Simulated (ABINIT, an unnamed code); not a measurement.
# A GW chain in ABINIT: Mg2Si (Fm-3m), part 3 of 3

How does a plane-wave GW calculation on Mg2Si (Fm-3m) run from the first input to the gap?

ABINIT 10.8.3; PBE and many-body steps on it, plane waves. Known limits of the many-body steps: not at the basis limit; mesh may overstate the screening; coarse k mesh.

So far. Step 4 (Empty states on the mesh, 4×4×4 mesh, 193 bands): On this mesh the gap is 0.203 eV. Step 5 (Screening, 4×4×4 mesh, 185 bands, screening to 179.6 eV): Local fields lower ε∞ by 12 %.

## 6. Self-energy, 4×4×4 mesh, 185 bands, screening to 179.6 eV

The self-energy is evaluated for the states that the input lists, and the levels follow from it, in one-shot runs by the linearised quasiparticle equation.

This step: G0W0 on PBE, plane waves, norm-conserving pseudopotentials.

run.abi reads:

```
acell 3*1.0 Angstrom
rprim 
  -0.000000000000 3.175000000000 3.175000000000
  3.175000000000 -0.000000000000 3.175000000000
  3.175000000000 3.175000000000 -0.000000000000
ntypat 2
znucl 12 14
natom 3
typat 1 1 2
xred 
  0.250000000000 0.250000000000 0.250000000000
  0.750000000000 0.750000000000 0.750000000000
  0.000000000000 0.000000000000 0.000000000000
pp_dirpath "pseudos"
pseudos "Mg.upf, Si.upf"
ecut 38
ngkpt 4 4 4
nshiftk 1
shiftk 0 0 0
kptopt 1
chksymbreak 0
istwfk *1
occopt 1
irdwfk 1
optdriver 4
nband 185
gwcalctyp 0
ecutsigx 38
symsigma 1
nkptgw 2
kptgw 
  0.0000000000 0.0000000000 0.0000000000
  0.5000000000 0.5000000000 0.0000000000
bdgw 
  10 16
  11 14
ecuteps 6.6
irdscr 1
ppmodel 1
indata_prefix "in"
outdata_prefix "out"
tmpdata_prefix "tmp"
```

On the command line:

```sh
$ OMP_NUM_THREADS=1 mpirun -n 4 abinit run.abi > log
```

Numbers of over 12 decimals in the logs are rounded to 6 here.

Output:

```text
.Version 10.8.3 of ABINIT. v10.8.2 released Aug 2026.

 Symmetries : space group Fm -3 m (#225); Bravais cF (face-center cubic)
[... echo of the input left out ...]
== DATASET  1 ==================================================================
-   mpi_nproc: 4, omp_nthreads: 1 (-1 if OMP is not activated)

--- !DatasetInfo
iteration_state: {dtset: 1, }
dimensions: {natom: 3, nkpt: 8, mband: 185, nsppol: 1, nspinor: 1, nspden: 1, mpw: 4909, }
cutoff_energies: {ecut:  38.0, pawecutdg:  -1.0, }
electrons: {nelect:   2.40000000E+01, charge:   0.00000000E+00, occopt:   1.00000000E+00, tsmear:   1.00000000E-02, }

 SIGMA: Calculation of the GW corrections

 Based on a program developped by R.W. Godby, V. Olevano, G. Onida, and L. Reining.
 Incorporated in ABINIT by V. Olevano, G.-M. Rignanese, and M. Torrent.
.Using double precision arithmetic ; gwpc =  8

[... cell and pseudopotentials left out ...]
--------------------------------------------------------------------------------

 ==== K-mesh for the wavefunctions ====
 Number of points in the irreducible wedge :     8
[... list of points left out ...]
 Together with 48 symmetry operations and time-reversal symmetry
 yields    64 points in the full Brillouin Zone.

 ==== Q-mesh for screening function ====
 Number of points in the irreducible wedge :     8
[... list of points left out ...]
 Together with 48 symmetry operations and time-reversal symmetry
 yields    64 points in the full Brillouin Zone.

 vcoul_init : cutoff-mode = AUXILIARY_FUNCTION
 q-points for optical limit:   1
     1)      0.000010    0.000020    0.000030
 setmesh: FFT mesh size selected  =    48x   48x   48
          total number of points  =       110592

 Number of electrons calculated from density =   24.0000; Expected =   24.0000
 average of density, n =  0.055559
 r_s =    1.6257
 omega_plasma =   22.7370 [eV]

 === KS Band Gaps ===
  >>>> For spin  1
   Minimum direct gap =   1.8612 [eV], located at k-point      :   0.0000  0.0000  0.0000
   Fundamental gap    =   0.2028 [eV], Top of valence bands at :   0.0000  0.0000  0.0000
                                       Bottom of conduction at :   0.5000  0.5000  0.0000
 SIGMA fundamental parameters:
 PLASMON POLE MODEL  1
 number of plane-waves for SigmaX                 4909
 number of plane-waves for SigmaC and W            339
 number of plane-waves for wavefunctions          4909
 number of bands                                   185
 number of independent spin polarizations            1
 number of spinorial components                      1
 number of k-points in IBZ                           8
 number of q-points in IBZ                           8
 number of symmetry operations                      48
 number of k-points in BZ                           64
 number of q-points in BZ                           64
 number of frequencies for dSigma/dE                 9
 frequency step for dSigma/dE [eV]                0.25
 number of omega for Sigma on real axis              0
 max omega for Sigma on real axis  [eV]           0.00
 zcut for avoiding poles [eV]                     0.10

 EPSILON^-1 parameters (SCR file):
 dimension of the eps^-1 matrix on file            339
 dimension of the eps^-1 matrix used               339
 number of plane-waves for wavefunctions          4909
 number of bands                                   185
 number of q-points in IBZ                           8
 number of frequencies                               2
 number of real frequencies                          1
 number of imag frequencies                          1

 matrix elements of self-energy operator (all in [eV])

 Perturbative Calculation

--- !SelfEnergy_ee
iteration_state: {dtset: 1, }
kpoint     : [   0.000,    0.000,    0.000, ]
spin       : 1
KS_gap     :    1.861
QP_gap     :    2.341
Delta_QP_KS:    0.480
data: !SigmaeeData |
     Band     E0 <VxcDFT>   SigX SigC(E0)      Z dSigC/dE  Sig(E)    E-E0       E
       10   4.112 -10.076 -11.371   0.520   0.754  -0.327 -10.661  -0.584   3.528
       11   4.112 -10.076 -11.371   0.520   0.754  -0.327 -10.661  -0.584   3.528
       12   4.112 -10.076 -11.371   0.520   0.754  -0.327 -10.661  -0.584   3.528
       13   5.974  -9.239  -5.128  -4.247   0.765  -0.307  -9.343  -0.104   5.869
       14   6.676  -9.526  -5.406  -3.976   0.761  -0.313  -9.416   0.109   6.785
       15   6.676  -9.526  -5.406  -3.976   0.761  -0.313  -9.416   0.109   6.785
       16   6.676  -9.526  -5.406  -3.976   0.761  -0.313  -9.416   0.109   6.785

--- !SelfEnergy_ee
iteration_state: {dtset: 1, }
kpoint     : [   0.500,    0.500,    0.000, ]
spin       : 1
KS_gap     :    2.150
QP_gap     :    2.574
Delta_QP_KS:    0.424
data: !SigmaeeData |
     Band     E0 <VxcDFT>   SigX SigC(E0)      Z dSigC/dE  Sig(E)    E-E0       E
       11   2.165  -9.784 -11.911   1.354   0.743  -0.346 -10.358  -0.574   1.591
       12   2.165  -9.784 -11.911   1.354   0.743  -0.346 -10.358  -0.574   1.591
       13   4.315  -7.735  -4.391  -3.539   0.777  -0.287  -7.886  -0.151   4.164
       14   4.520  -9.451  -5.929  -3.505   0.770  -0.299  -9.438   0.014   4.533

== END DATASET(S) ==============================================================
================================================================================

 -outvars: echo values of variables after computation  --------
           etotal      0.0000000000E+00
            nband         185
             nkpt           8
          spgroup         225
 [... the other variables as echoed above ...]

 Calculation completed.
```

This step gave:

```
G0W0 gap on the points computed              : 0.6360 eV
starting gap on the mesh                     : 0.2028 eV
k of the valence top                         : 0, 0, 0
k of the conduction bottom                   : 0.5, 0.5, 0
Z at the valence top                         : 0.754
Z at the conduction bottom                   : 0.777
least direct G0W0 gap on the computed points : 2.341 eV
```

The gap on the mesh goes from 0.20 eV to 0.64 eV, a correction of +0.43 eV.

Limits: finite bands, cutoff and mesh; coarse k mesh. v1 is the top filled band, c1 the lowest empty one. Levels before and after the correction, in eV, zero at the valence-band top of each column:

|  | conduction bottom | valence top |
| --- | --- | --- |
| Kohn-Sham | 0.20 | 0.00 |
| G0W0 | 0.64 | 0.00 |

|  | level | energy (eV) |
| --- | --- | --- |
| Kohn-Sham | Γ v3-v1 | 0.000 |
| Kohn-Sham | Γ c1 | 1.861 |
| Kohn-Sham | Γ c2-c4 | 2.564 |
| Kohn-Sham | (0.5 0.5 0) v2-v1 | -1.947 |
| Kohn-Sham | (0.5 0.5 0) c1 | 0.203 |
| Kohn-Sham | (0.5 0.5 0) c2 | 0.407 |
| G0W0 | Γ v3-v1 | 0.000 |
| G0W0 | Γ c1 | 2.341 |
| G0W0 | Γ c2-c4 | 3.257 |
| G0W0 | (0.5 0.5 0) v2-v1 | -1.937 |
| G0W0 | (0.5 0.5 0) c1 | 0.636 |
| G0W0 | (0.5 0.5 0) c2 | 1.005 |

## 8. Summary of results

```yaml
pbe_gap: 0.20 eV, indirect
g0w0_gap_on_the_mesh: 0.64 eV
gw_settings: 4×4×4 mesh, 185 bands, screening to 179.6 eV, Godby-Needs plasmon pole
known_limits: not at the basis limit; mesh may overstate the screening; coarse k mesh
```

**Reading.** G0W0 moves the gap on the mesh from 0.20 eV to 0.64 eV (+0.43 eV), with Z of 0.75 and 0.78 at the edges. Local fields lower the RPA ε∞ on this mesh from 31.60 to 27.72. Only 2 of the mesh's irreducible points were corrected, so a valley elsewhere could overtake. The dearest step here is «empty states on the mesh». Bands and cutoff are finite, so the gap is not at the basis limit. The miss can reach some tenths of an eV and take either sign; the mesh is an error of its own. In the G0W0 run levels were corrected at 2 k points alone, so a gap called «on the mesh» is the least over those, and an edge elsewhere would be missed. The 4×4×4 mesh is coarse for this cell, which bears on the long-range parts of exchange and screening. The RPA ε∞ on this mesh reaches over 25; with a narrow direct gap a coarse mesh can overstate it, and the correction is then too small.

[Paths, hosts, dates, memory and timing lines, banners, echoed tables and standing remarks are left out of the program output.]

[Logs are printed without paths, hosts, clocks, repeated set-up lines and the standing remarks that a program may print on its own settings, such as how far it seeks lower states.]

[Runs of the session that timed out or met a known fault of the program may be left out.]

[Hosts, paths, dates, database ids (printed as entryN), source tags and the programs' standing remarks are cut or masked in the printed files.]

[G0W0 gaps are taken among the corrected bands and points alone; a level outside them can change the order at an edge.]

[Where the unnamed code stands beside ABINIT at settings called matched, ABINIT's density can come from a denser mesh and the files from another edition; pairs whose starting gaps differed by over 0.03 eV were left out, so agreement reads better than it is.]
